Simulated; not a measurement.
# Polarisability and absorbance of two-dimensional SrSn2N2 (model structure), part 2 of 2

Wanted: the polarisability per area and the absorbance of a SrSn2N2 (model structure) sheet. The cell was made here by substitution or stacking, whether or not such a phase is known. The cell given below was relaxed beforehand with the program.

DFT, PBE, plane-wave PAW, default files, scalar-relativistic, independent-particle optical response without local fields.

So far. Step 2 (Ground state and bands): There is a gap, 1.77 eV on the path, so no carriers' term is needed.

## 4. Static response with local fields

A static field by perturbation theory: the induced potential is included, and the Born charges come with it.

This step: DFT, PBE, plane-wave PAW, default files, scalar-relativistic, static field response by perturbation theory with local fields.

File input.yaml:

```yaml
crystal:
  lattice:
    - [3.4720378705, 5.7e-09, 0.0]
    - [-1.7360189402, 3.0068729959, 0.0]
    - [0.0, 0.0, 35.1820569566]
  atoms:
    - { symbol: Sn, position: [0.0, 0.0, 0.2269654796] }
    - { symbol: Sn, position: [0.3333333333, 0.6666666667, 0.3928777685] }
    - { symbol: Sr, position: [0.6666666667, 0.3333333333, 0.3099216241] }
    - { symbol: "N", position: [0.0, 0.0, 0.357791] }
    - { symbol: "N", position: [0.3333333333, 0.6666666667, 0.2620522481] }
  periodic: [true, true, false]
kpoints:
  mp_grid: { grid: [9, 9, 1] }
scf:
  occupations: { method: fixed }
hamiltonian:
  xc: pbe
  pseudopotentials: { kind: paw }
dielectric: {}
```

Run with:

```bash
$ dft run input.yaml --threads 4 --pin off --max-ram 8192MiB --backend cpu --events-out ev --progress --plain --runs-dir out
```

Numbers of over 12 decimals in the logs are rounded to 6 here.

The program printed:

```text
Warning: crystal.symmetry: narrowed to the stabiliser of the run's FFT grids — unitary ops 12 → 6. A dielectric: run reduces its k-points by its symmetry operations and, unless it solves one direction alone, fills in the field directions that it does not solve by them, which is exact only for operations that map its FFT grids onto themselves: under any other, a row that it fills in would bear another direction's share of the grids' error, or an atom's Born charges a like atom's. Excluded: 6 operations. The run can therefore solve more perturbations, solve them on more k-points, or both, and cost more. [rest of the remark cut]
[...]
Crystal: 5 atoms, lattice volume = 367.300 Å³
Basis set: ecut = 420 eV, 7143 PW (Γ), exchange–correlation on 48×48×480 points (8 copies of the dense FFT grid, shifted against one another)
Bands: 29, of which v1, the nominal top of the filled ones, is band 24 counted from 1 (23 counted from 0)
Symmetry: 12 space group operations
k-points: 25 of 81 (irreducible under 2 space group operations, time reversal used)
[...]
SCF iter   1: F=—  HF=-16361.527129 eV  |F-HF|=—  |Δ(HF+E_count)|=         —  Δρ=1.70e-3  dr2=6.54e-2  ethr=1.77e-3  ⟨swp⟩=9.1  Hψ=4268  notcnv=0  defer=77
[...]
SCF iter  10: F=-16361.516704 eV  HF=-16361.516704 eV  |F-HF|=1.06e-10  |Δ(HF+E_count)|=  4.55e-11  Δρ=5.49e-8  dr2=2.25e-11  ethr=1.00e-12  ⟨swp⟩=22.2  Hψ=5441  notcnv=0
SCF 1 converged in 10 iterations: F = -16361.516704 eV  dr2 = 2.25e-11
[...]
DFPT response loops at Γ: preconditioner auto → none (the input reference at scf.mixing.eps_inf says where Resta's filter doesn't serve); β = 0.50; Broyden in place of MSR1
── the response to a field inside a basis, on 10×10×1 k-points: an SCF that follows is theirs, and a resumed run solves both again ──
Bands: 25, of which v1, the nominal top of the filled ones, is band 24 counted from 1 (23 counted from 0)
k-points: 30 of 100 (irreducible under 2 space group operations, time reversal used)
[...]
Eigensolver: Dense (30 Hₖ)
SCF iter   1: F=—  HF=-16361.495872 eV  |F-HF|=—  |Δ(HF+E_count)|=         —  Δρ=9.35e-5  dr2=9.12e-6  ethr=1.00e-1
[...]
SCF iter   5: F=-16361.495881 eV  HF=-16361.495881 eV  |F-HF|=7.29e-9  |Δ(HF+E_count)|=   4.10e-8  Δρ=2.02e-6  dr2=9.23e-9  ethr=1.05e-9
SCF 1 converged in 5 iterations: F = -16361.495881 eV  dr2 = 9.23e-9
[...]
SCF converged after 10 iterations
Free energy (F): -16361.516704 eV
[...]
Internal energy: -16361.516704 eV  (E = F + TS)
E sigma→0 (E₀):  -16361.516704 eV
Fermi energy:    -5.489585 eV
[...]
--- Band table (eV; the first three rows and the last of 25) ---
  k-point 0: bands = [... 20 lower, -6.5558, -6.1043, -6.1043, -5.4896, -3.5924, -3.0152, -1.3452 (-1.3452°), -0.3041, ... 1 higher]
  k-point 1: bands = [... 20 lower, -6.6280, -6.2783, -6.2419, -5.5288, -2.9567, -2.6932, -1.2351 (-1.2351°), -0.4192, ... 1 higher]
  k-point 2: bands = [... 20 lower, -6.8552, -6.5222, -6.0456, -5.6682, -2.3502, -1.9357, -1.3461, -0.9656, ... 1 higher]
  k-point 24: bands = [... 20 lower, -7.9896, -7.3531, -5.7548, -5.6920, -2.3551, -2.2486, -1.2898, -1.2135, ... 1 higher]
  ° read free of the cell's end (the report's vacuum.weakly_bound_levels)
--- Dielectric response (ions clamped): 3 representative field directions + reference, inside a basis on a mesh of 100 k-points (Σ response iterations 21) ---
  ε∞ (high-frequency dielectric tensor):
        3.458105     0.000000     0.000000
        0.000000     3.458105     0.000000
        0.000000     0.000000     1.237069
  α∞ (the layer's polarisability for a field applied outside it; Å, Gaussian; ε∞ is over the cell's 35.182 Å):
        6.881955     0.000000     0.000000
        0.000000     6.881955     0.000000
        0.000000     0.000000     0.663723
  Born effective charges Z* (e; rows j = field, columns β = displacement):
    site 0:
         2.58400    0.00000    0.00000
         0.00000    2.58400    0.00000
         0.00000    0.00000    0.17630
    site 1:
         2.58400    0.00000    0.00000
         0.00000    2.58400    0.00000
         0.00000    0.00000    0.17630
    site 2:
         2.10541    0.00000    0.00000
         0.00000    2.10541   -0.00000
         0.00000   -0.00000    0.41356
    site 3:
        -3.63671   -0.00000   -0.00000
        -0.00000   -3.63671   -0.00000
        -0.00000   -0.00000   -0.38308
    site 4:
        -3.63671   -0.00000   -0.00000
        -0.00000   -3.63671   -0.00000
        -0.00000   -0.00000   -0.38308
  Z* charge neutrality: 9.423e-3 e pre-enforcement
  solved inside a basis spanned on kpoints, on 10×10×1 k-points, its susceptibility summed on 14×14×1: ε∞ is read to err by 1.6e-2, Z* by 2.0e-2 e (field_mesh: kpoints solves on kpoints); Z* is corrected for what the basis lacks
```

The job ended after 53 s (4 threads of Intel Xeon 6975P-C (Granite Rapids), shared host; peak memory 1.8 GiB).

Numbers from this step:

- static polarisability along x: 6.882 Å

Polarisability per area with local fields (Å):

```
6.88 0.00 0.00
0.00 6.88 0.00
0.00 0.00 0.66
```

Diagonal elements. Born, by row:

| atom | Z*xx (e) | Z*yy (e) | Z*zz (e) |
| --- | --- | --- | --- |
| Sn1 | 2.584 | 2.584 | 0.176 |
| Sn2 | 2.584 | 2.584 | 0.176 |
| Sr3 | 2.105 | 2.105 | 0.414 |
| N4 | -3.637 | -3.637 | -0.383 |
| N5 | -3.637 | -3.637 | -0.383 |

The principal values of the polarisability per area with local fields are 0.66, 6.88 and 6.88 Å.

## 5. Results

| Property | Result |
| --- | --- |
| gap on the path | 1.77 eV |
| least direct gap on the path | 1.78 eV |
| static polarisability along x | 7.36 Å |
| onset (0.5 % absorbance, or the direct gap if higher) | 1.78 eV |
| strongest absorbance peak | 4.16 eV |
| peak absorbance | 26.7 % |
| static polarisability along x (static response with local fields) | 6.88 Å |

**Reading.** At this level (PBE, independent particles) the SrSn2N2 sheet has a static in-plane polarisability of 7.36 Å (6.88 Å with local fields) and absorbs 3.8 % of green light at normal incidence. The gap on the path, 1.77 eV, is indirect by a hair: the least direct gap lies 10 meV higher. Lines 0.15 eV wide carry a tail of absorption under the direct gap, past the threshold already at 1.70 eV. In the base run the highest peak of the absorbance is 26.7 % of normally incident light, at 4.16 eV (E ∥ x, up to 15 eV). With local fields and the functional's kernel the static response is 6.88 against 7.36 for independent particles (-7 %). In the base spectrum excitons and phonon-assisted transitions are missing, and so are local fields; PBE gaps are as a rule too small, which pulls the onset down and the polarisability up. In the base run ε includes the program's bounded estimate of what the bands above those summed add. Spin-orbit coupling is left out although heavy atoms are present. In the base run the cell is 35.2 Å high, and the in-plane polarisability is (ε − 1) times that height over 4π; a run in another cell uses its own height.

[Logs are printed without paths, hosts, clocks, repeated set-up lines and the standing remarks that a program may print on its own settings, such as how far it seeks lower states.]

[Hosts, paths, dates, database ids (printed as entryN), source tags and the programs' standing remarks are cut or masked in the printed files.]
